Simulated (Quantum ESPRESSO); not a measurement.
# Magnetic state of Ba2FeReO6 from several starts

Does Ba2FeReO6 prefer parallel or opposed moments, or none?

Calculated with Quantum ESPRESSO 7.5; PBE with U = 4.5 eV on Fe d and U = 1.5 eV on Re d (ortho-atomic projectors); plane waves with GBRV 1.5 PBE potentials, no spin-orbit coupling.

## (1) Starting point

The structure is cubic, space group Fm-3m (No. 225). The conventional cell has a = 8.159 Å, b = 8.159 Å, c = 8.159 Å, α = 90.00°, β = 90.00°, γ = 90.00°. Ba has 12 O at 2.89 Å nearest. Nearest to Fe lie 6 O at 2.10 Å. Nearest to Re lie 6 O at 1.98 Å. Nearest to O lie 1 Re at 1.98 Å and 1 Fe at 2.10 Å and 4 Ba at 2.89 Å. Farther neighbours and most contacts between anions are not listed.

As a file:

```cif
data_structure
_symmetry_space_group_name_H-M 'Fm-3m'
_symmetry_Int_Tables_number 225
_cell_length_a 8.1593
_cell_length_b 8.1593
_cell_length_c 8.1593
_cell_angle_alpha 90.000
_cell_angle_beta 90.000
_cell_angle_gamma 90.000
_cell_volume 543.21
loop_
_atom_site_label
_atom_site_type_symbol
_atom_site_symmetry_multiplicity
_atom_site_Wyckoff_symbol
_atom_site_fract_x
_atom_site_fract_y
_atom_site_fract_z
_atom_site_occupancy
Ba1 Ba 8 c 0.25000 0.75000 0.75000 1
Fe1 Fe 4 a 0.00000 0.00000 0.00000 1
Re1 Re 4 b 0.50000 0.00000 0.00000 1
O1 O 24 e 0.50000 0.24314 0.00000 1
```

The cell comes from Materials Project 2023-11-01, a database of computed structures, and need not be the stable phase.

## (2) Run 1, typed as ferro ++

The signs are those of the starting moments on the seeded atoms, the atoms that are given a moment.

The input, pw.in:

```
&CONTROL
  calculation = 'scf'
  prefix = 'pwscf'
  outdir = './tmp'
  pseudo_dir = './pseudo'
  disk_io = 'nowf'
/
&SYSTEM
  ibrav = 0
  celldm(1) = 8
  nat = 10
  ntyp = 4
  ecutwfc = 40
  ecutrho = 280
  nbnd = 60
  occupations = 'smearing'
  smearing = 'fd'
  degauss = 0.00367493
  nspin = 2
  starting_magnetization(1) = 0
  starting_magnetization(2) = 0.25
  starting_magnetization(3) = 0.1333
  starting_magnetization(4) = 0
/
&ELECTRONS
  conv_thr = 2d-08
  electron_maxstep = 150
  mixing_beta = 0.3
/
ATOMIC_SPECIES
Ba    137.3270 ba_pbe_v1.uspp.F.UPF
Fe     55.8450 fe_pbe_v1.5.uspp.F.UPF
Re    186.2070 re_pbe_v1.2.uspp.F.UPF
O      15.9990 o_pbe_v1.2.uspp.F.UPF
CELL_PARAMETERS alat
   0.0000000000000    0.9636826395402    0.9636826395402
   0.9636826395402    0.0000000000000    0.9636826395402
   0.9636826395402    0.9636826395402    0.0000000000000
ATOMIC_POSITIONS crystal
Ba      0.2500000000    0.2500000000    0.2500000000
Ba      0.7500000000    0.7500000000    0.7500000000
Fe      0.0000000000    0.0000000000    0.0000000000
Re      0.5000000000    0.5000000000    0.5000000000
O       0.7431390000    0.2568610000    0.7431390000
O       0.2568610000    0.7431390000    0.2568610000
O       0.2568610000    0.7431390000    0.7431390000
O       0.2568610000    0.2568610000    0.7431390000
O       0.7431390000    0.2568610000    0.2568610000
O       0.7431390000    0.7431390000    0.2568610000
K_POINTS automatic
6 6 6 0 0 0
HUBBARD {ortho-atomic}
U Fe-3d 4.5000
U Re-5d 1.5000
```

On the command line:

```bash
OMP_NUM_THREADS=1 mpirun -n 4 pw.x -nk 4 -in pw.in > pw.out
```

The program printed:

```text
Program PWSCF v.7.5 starts

     Message from routine setup:
     using ibrav=0 with symmetry is DISCOURAGED, use correct ibrav instead

     K-points division:     npool     =       4
     Subspace diagonalization in iterative solution of the eigenvalue problem:

     G-vector sticks info
     --------------------
     sticks:   dense  smooth     PW     G-vecs:    dense   smooth      PW
     Sum        2287    1303    379                72377    31139    4957

     Using Slab Decomposition

     bravais-lattice index     =            0
     lattice parameter (alat)  =       8.0000  a.u.
     unit-cell volume          =     916.4358 (a.u.)^3
     number of atoms/cell      =           10
     number of atomic types    =            4
     number of electrons       =        87.00
     number of Kohn-Sham states=           60
     kinetic-energy cutoff     =      40.0000  Ry
     charge density cutoff     =     280.0000  Ry
     scf convergence threshold =      2.0E-08
     mixing beta               =       0.3000
     number of iterations used =            8  plain     mixing
     Exchange-correlation= SLA  PW   PBE  PBE
                           (   1   4   3   4   0   0   0)
     Hubbard projectors: ortho-atomic
     Hubbard parameters of DFT+U (Dudarev formulation) in eV:
     U(Fe-3d) =  4.5000
     U(Re-5d) =  1.5000

     Internal variables: lda_plus_u =T, lda_plus_u_kind = 0

     Internal variables: orbital_resolved =F, hub_pot_fix =F, apply_U = F

     celldm(1)=   8.000000  celldm(2)=   0.000000  celldm(3)=   0.000000
     celldm(4)=   0.000000  celldm(5)=   0.000000  celldm(6)=   0.000000

     crystal axes: (cart. coord. in units of alat)
               a(1) = (   0.000000   0.963683   0.963683 )
               a(2) = (   0.963683   0.000000   0.963683 )
               a(3) = (   0.963683   0.963683   0.000000 )

     reciprocal axes: (cart. coord. in units 2 pi/alat)
               b(1) = ( -0.518843  0.518843  0.518843 )
               b(2) = (  0.518843 -0.518843  0.518843 )
               b(3) = (  0.518843  0.518843 -0.518843 )

     PseudoPot. # 1 for Ba read from file:
     ba_pbe_v1.uspp.F.UPF
     Pseudo is Ultrasoft + core correction, Zval = 10.0
     Generated by new atomic code, or converted to UPF format
     Using radial grid of  907 points,  7 beta functions with:
                l(1) =   0
                l(2) =   0
                l(3) =   1
                l(4) =   1
                l(5) =   2
                l(6) =   2
                l(7) =   3
     Q(r) pseudized with  6 coefficients,  rinner =    1.700   1.700   1.700
                                                       1.700   1.700   1.700
                                                       1.700

     PseudoPot. # 2 for Fe read from file:
     fe_pbe_v1.5.uspp.F.UPF
     Pseudo is Ultrasoft + core correction, Zval = 16.0
     Generated by new atomic code, or converted to UPF format
     Using radial grid of  861 points,  6 beta functions with:
                l(1) =   0
                l(2) =   0
                l(3) =   1
                l(4) =   1
                l(5) =   2
                l(6) =   2
     Q(r) pseudized with  8 coefficients,  rinner =    1.000   1.000   1.000
                                                       1.000   1.000

     PseudoPot. # 3 for Re read from file:
     re_pbe_v1.2.uspp.F.UPF
     Pseudo is Ultrasoft + core correction, Zval = 15.0
     Generated by new atomic code, or converted to UPF format
     Using radial grid of  981 points,  8 beta functions with:
                l(1) =   0
                l(2) =   0
                l(3) =   1
                l(4) =   1
                l(5) =   2
                l(6) =   2
                l(7) =   3
                l(8) =   3
     Q(r) pseudized with  8 coefficients,  rinner =    1.150   1.150   1.150
                                                       1.150   1.150   1.150
                                                       1.150

     PseudoPot. # 4 for O  read from file:
     o_pbe_v1.2.uspp.F.UPF
     Pseudo is Ultrasoft + core correction, Zval =  6.0
     Generated by new atomic code, or converted to UPF format
     Using radial grid of  737 points,  5 beta functions with:
                l(1) =   0
                l(2) =   0
                l(3) =   1
                l(4) =   1
                l(5) =   2
     Q(r) pseudized with  8 coefficients,  rinner =    0.900   0.900   0.900
                                                       0.900   0.900

     atomic species   valence    mass     pseudopotential
     Ba               10.00   137.32700     Ba( 1.00)
     Fe               16.00    55.84500     Fe( 1.00)
     Re               15.00   186.20700     Re( 1.00)
     O                 6.00    15.99900     O ( 1.00)

     Starting magnetic structure
     atomic species   magnetization
     Ba              0.000
     Fe              0.250
     Re              0.133
     O               0.000

     48 Sym. Ops., with inversion, found

   Cartesian axes

     site n.     atom                  positions (alat units)
         1        Ba     tau(   1) = (   0.4818413   0.4818413   0.4818413  )
         2        Ba     tau(   2) = (   1.4455240   1.4455240   1.4455240  )
         3        Fe     tau(   3) = (   0.0000000   0.0000000   0.0000000  )
         4        Re     tau(   4) = (   0.9636826   0.9636826   0.9636826  )
         5        O      tau(   5) = (   0.9636826   1.4323003   0.9636826  )
         6        O      tau(   6) = (   0.9636826   0.4950650   0.9636826  )
         7        O      tau(   7) = (   1.4323003   0.9636826   0.9636826  )
         8        O      tau(   8) = (   0.9636826   0.9636826   0.4950650  )
         9        O      tau(   9) = (   0.4950650   0.9636826   0.9636826  )
        10        O      tau(  10) = (   0.9636826   0.9636826   1.4323003  )

     number of k points=    16  Fermi-Dirac smearing, width (Ry)=  0.0037
                       cart. coord. in units 2pi/alat
        k(    1) = (   0.0000000   0.0000000   0.0000000), wk =   0.0046296
        k(    2) = (   0.0864738   0.0864738  -0.0864738), wk =   0.0370370
        k(    3) = (   0.1729477   0.1729477  -0.1729477), wk =   0.0370370
        k(    4) = (  -0.2594215  -0.2594215   0.2594215), wk =   0.0185185
        k(    5) = (   0.1729477  -0.0000000   0.0000000), wk =   0.0277778
        [... 11 further k-points ...]

     Dense  grid:    72377 G-vectors     FFT dimensions: (  60,  60,  60)

     Smooth grid:    31139 G-vectors     FFT dimensions: (  45,  45,  45)

     Check: negative core charge=   -0.000011
     Generating pointlists ...
     new r_m :   0.2811 (alat units)  2.2491 (a.u.) for type    1
     new r_m :   0.2042 (alat units)  1.6337 (a.u.) for type    2
     new r_m :   0.1933 (alat units)  1.5464 (a.u.) for type    3
     new r_m :   0.1933 (alat units)  1.5464 (a.u.) for type    4

     Initial potential from superposition of free atoms

     starting charge      85.4699, renormalised to      87.0000

     negative rho (up, down):  1.700E-01 1.524E-01

     STARTING HUBBARD OCCUPATIONS:

     =================== HUBBARD OCCUPATIONS ===================
     ------------------------ ATOM    3 ------------------------
     Tr[ns(  3)] (up, down, total) =   5.00000  0.00000  5.00000
     Atomic magnetic moment for atom   3 =   5.00000
     [... lines left out ...]
     ------------------------ ATOM    4 ------------------------
     Tr[ns(  4)] (up, down, total) =   4.50000  0.00000  4.50000
     Atomic magnetic moment for atom   4 =   4.50000
     [... lines left out ...]
     Number of occupied Hubbard levels =    9.5000

     Atomic wfc used for Hubbard projectors are orthogonalized

     Starting wfcs are   76 randomized atomic wfcs

     Self-consistent Calculation

     iteration #  1     ecut=    40.00 Ry     beta= 0.30
     Davidson diagonalization with overlap
     ethr =  1.00E-02,  avg # of iterations =  2.0

     =================== HUBBARD OCCUPATIONS ===================
     ------------------------ ATOM    3 ------------------------
     Tr[ns(  3)] (up, down, total) =   4.96932  2.16653  7.13585
     Atomic magnetic moment for atom   3 =   2.80279
     [... lines left out ...]
     ------------------------ ATOM    4 ------------------------
     Tr[ns(  4)] (up, down, total) =   1.13551  0.86473  2.00024
     Atomic magnetic moment for atom   4 =   0.27077
     [... lines left out ...]
     Number of occupied Hubbard levels =    9.1361

     negative rho (up, down):  1.717E-01 1.596E-01

     total energy              =    -774.05637151 Ry
     estimated scf accuracy    <       5.82766347 Ry

     total magnetization       =     3.00 Bohr mag/cell
     absolute magnetization    =     3.35 Bohr mag/cell

     iteration #  2     ecut=    40.00 Ry     beta= 0.30
     Davidson diagonalization with overlap
     ethr =  6.70E-03,  avg # of iterations =  2.3

     negative rho (up, down):  1.672E-01 1.563E-01

     total energy              =    -773.26436782 Ry
     estimated scf accuracy    <      22.58244678 Ry

     total magnetization       =     1.00 Bohr mag/cell
     absolute magnetization    =     2.09 Bohr mag/cell

     iteration #  3     ecut=    40.00 Ry     beta= 0.30
     Davidson diagonalization with overlap
     ethr =  6.70E-03,  avg # of iterations =  2.0

     negative rho (up, down):  1.650E-01 1.568E-01

     total energy              =    -775.59122607 Ry
     estimated scf accuracy    <       2.76492636 Ry

     total magnetization       =     2.96 Bohr mag/cell
     absolute magnetization    =     3.01 Bohr mag/cell

     [... further iterations left out ...]

     iteration # 18     ecut=    40.00 Ry     beta= 0.30
     Davidson diagonalization with overlap
     ethr =  5.14E-08,  avg # of iterations =  1.9

     negative rho (up, down):  1.525E-01 1.625E-01

     total energy              =    -775.74740231 Ry
     estimated scf accuracy    <       0.00000045 Ry

     total magnetization       =     5.22 Bohr mag/cell
     absolute magnetization    =     5.27 Bohr mag/cell

     iteration # 19     ecut=    40.00 Ry     beta= 0.30
     Davidson diagonalization with overlap
     ethr =  5.13E-10,  avg # of iterations =  2.6

     negative rho (up, down):  1.526E-01 1.625E-01

     total energy              =    -775.74740358 Ry
     estimated scf accuracy    <       0.00000133 Ry

     total magnetization       =     5.21 Bohr mag/cell
     absolute magnetization    =     5.26 Bohr mag/cell

     iteration # 20     ecut=    40.00 Ry     beta= 0.30
     Davidson diagonalization with overlap
     ethr =  5.13E-10,  avg # of iterations =  2.0

     negative rho (up, down):  1.526E-01 1.625E-01

     total energy              =    -775.74740512 Ry
     estimated scf accuracy    <       0.00000006 Ry

     total magnetization       =     5.20 Bohr mag/cell
     absolute magnetization    =     5.24 Bohr mag/cell

     iteration # 21     ecut=    40.00 Ry     beta= 0.30
     Davidson diagonalization with overlap
     ethr =  6.53E-11,  avg # of iterations =  2.1

     negative rho (up, down):  1.526E-01 1.625E-01

     Magnetic moment per site  (integrated on atomic sphere of radius R)
     atom   1 (R=0.281)  charge=  6.9798  magn=  0.0008
     atom   2 (R=0.281)  charge=  6.9798  magn=  0.0008
     atom   3 (R=0.204)  charge= 13.2374  magn=  3.8584
     atom   4 (R=0.193)  charge=  9.5412  magn=  0.3427
     atom   5 (R=0.193)  charge=  5.4432  magn=  0.0794
     atom   6 (R=0.193)  charge=  5.4432  magn=  0.0794
     atom   7 (R=0.193)  charge=  5.4432  magn=  0.0794
     atom   8 (R=0.193)  charge=  5.4432  magn=  0.0794
     atom   9 (R=0.193)  charge=  5.4432  magn=  0.0794
     atom  10 (R=0.193)  charge=  5.4432  magn=  0.0794

     End of self-consistent calculation

     =================== HUBBARD OCCUPATIONS ===================
     ------------------------ ATOM    3 ------------------------
     Tr[ns(  3)] (up, down, total) =   4.96922  0.87596  5.84519
     Atomic magnetic moment for atom   3 =   4.09326
     [... lines left out ...]
     ------------------------ ATOM    4 ------------------------
     Tr[ns(  4)] (up, down, total) =   2.66875  2.12640  4.79515
     Atomic magnetic moment for atom   4 =   0.54235
     [... lines left out ...]
     Number of occupied Hubbard levels =   10.6403

     [... lines left out ...]
     the Fermi energy is    12.6265 ev

!    total energy              =    -775.74740522 Ry
     estimated scf accuracy    <       0.00000002 Ry
     smearing contrib. (-TS)   =      -0.00430415 Ry
     internal energy E=F+TS    =    -775.74310107 Ry

     The total energy is F=E-TS. E is the sum of the following terms:
     one-electron contribution =    -298.71792145 Ry
     hartree contribution      =     199.15021848 Ry
     xc contribution           =    -181.25333433 Ry
     ewald contribution        =    -495.17863053 Ry
     Hubbard energy            =       0.25656677 Ry

     total magnetization       =     5.19 Bohr mag/cell
     absolute magnetization    =     5.24 Bohr mag/cell

     convergence has been achieved in  21 iterations

=------------------------------------------------------------------------------=
   JOB DONE.
=------------------------------------------------------------------------------=
```

Elapsed: 67 s, on 4 MPI ranks of Intel Xeon 6975P-C (Granite Rapids), shared host; peak memory 1.3 GiB.

Spin moment in the atom's sphere by atom:

```
atom  spin moment in the atom's sphere (μB)
 Ba1                                   0.00
 Ba2                                   0.00
 Fe3                                   3.86
 Re4                                   0.34
  O5                                   0.08
  O6                                   0.08
  O7                                   0.08
  O8                                   0.08
  O9                                   0.08
 O10                                   0.08
```

This step gave:

```
smearing term TS       : 0.05856 eV
magnetization          : 5.193 μB
absolute magnetization : 5.243 μB
final state            : ferromagnetic
```

Spin density in the ac plane of the conventional cell at fractional y = 0.000, with atoms of Fe and Re and O within 0.2 Å of it.

Values in e/Å³, 12 rows by 16 columns, each cell a mean:
```
3.2 0.4 0.0 0.0 0.1 0.0 0.0 0.1 0.1 0.1 0.0 0.0 0.1 0.0 0.2 2.1
0.1 0.0 0.0 0.0 0.0 0.0 0.0 0.0 0.0 0.0 0.0 0.0 0.0 0.0 0.0 0.0
0.1 0.0 0.0 0.0 0.0 0.0 0.0 0.1 0.1 0.0 0.0 0.0 0.0 0.0 0.0 0.1
0.0 0.0 0.0 0.0 0.0 0.0 0.0 0.0 0.1 0.0 0.0 0.0 0.0 0.0 0.0 0.0
0.0 0.0 0.0 0.0 0.0 0.0 0.0 0.2 0.2 0.1 0.0 0.0 0.0 0.0 0.0 0.0
0.1 0.1 0.0 0.1 0.1 0.0 0.2 3.3 5.0 0.7 0.0 0.1 0.1 0.0 0.0 0.1
0.1 0.1 0.0 0.0 0.1 0.0 0.2 2.1 3.2 0.4 0.0 0.0 0.1 0.0 0.0 0.1
0.0 0.0 0.0 0.0 0.0 0.0 0.0 0.0 0.1 0.0 0.0 0.0 0.0 0.0 0.0 0.0
0.1 0.0 0.0 0.0 0.0 0.0 0.0 0.1 0.1 0.0 0.0 0.0 0.0 0.0 0.0 0.1
0.1 0.0 0.0 0.0 0.0 0.0 0.0 0.0 0.0 0.0 0.0 0.0 0.0 0.0 0.0 0.0
0.2 0.1 0.0 0.0 0.0 0.0 0.0 0.0 0.0 0.0 0.0 0.0 0.0 0.0 0.0 0.2
5.0 0.7 0.0 0.1 0.1 0.0 0.0 0.1 0.1 0.1 0.0 0.1 0.1 0.0 0.2 3.3
```
Columns run along a (8.2 Å), rows up along c (8.2 Å), edges of the conventional cell, whose origin can differ from the input's. Atoms in or near the plane, at fractional coordinates: Fe at (0.00, 0.00), Fe at (0.50, 0.50), Re at (0.50, 0.00), Re at (0.00, 0.50), O at (0.74, 0.00), O at (0.24, 0.50), O at (0.00, 0.26), O at (0.50, 0.76), O at (0.26, 0.00), O at (0.76, 0.50), O at (0.50, 0.24), O at (0.00, 0.74).

Valence density in the ac plane of the conventional cell at fractional y = 0.000, with atoms of Fe and Re and O within 0.2 Å of it. It is the smooth field of the valence electrons, not physical close to the nuclei.

Values in e/Å³, 12 rows by 16 columns, each cell a mean:
```
11  1  0  2  4  1  1  4  4  2  1  3  3  1  1  7
 1  0  0  0  0  0  0  1  1  0  0  0  0  0  0  1
 4  1  0  0  0  0  1  4  5  1  0  0  0  0  1  3
 4  1  0  0  0  0  0  2  3  1  0  0  0  0  1  3
 1  1  0  0  0  0  0  1  1  0  0  0  1  0  0  1
 3  3  1  4  5  1  1 11 16  2  1  3  5  2  1  4
 4  2  1  3  3  1  1  7 11  1  0  2  4  1  1  4
 1  0  0  0  0  0  0  1  1  0  0  0  0  0  0  1
 5  1  0  0  0  0  1  3  4  1  0  0  0  0  1  4
 3  1  0  0  0  0  1  3  4  1  0  0  0  0  0  2
 1  0  0  0  1  0  0  1  1  1  0  0  0  0  0  1
16  2  1  3  5  2  1  4  3  3  1  4  5  1  1 11
```
Columns run along a (8.2 Å), rows up along c (8.2 Å), edges of the conventional cell, whose origin can differ from the input's. Atoms in or near the plane, at fractional coordinates: Fe at (0.00, 0.00), Fe at (0.50, 0.50), Re at (0.50, 0.00), Re at (0.00, 0.50), O at (0.74, 0.00), O at (0.24, 0.50), O at (0.00, 0.26), O at (0.50, 0.76), O at (0.26, 0.00), O at (0.76, 0.50), O at (0.50, 0.24), O at (0.00, 0.74).

[end of part 1 of 3]

[Logs and program files are shortened in this print: banners, set-up blocks, solver, clock and traceback lines can be left out without a mark of their own.]

[Logs are printed without paths, hosts, clocks, repeated set-up lines and the standing remarks that a program may print on its own settings, such as how far it seeks lower states.]

[Hosts, paths, dates, database ids (printed as entryN), source tags and the programs' standing remarks are cut or masked in the printed files.]

[Where a cell is said to come from a database of computed structures, the database is the Materials Project.]
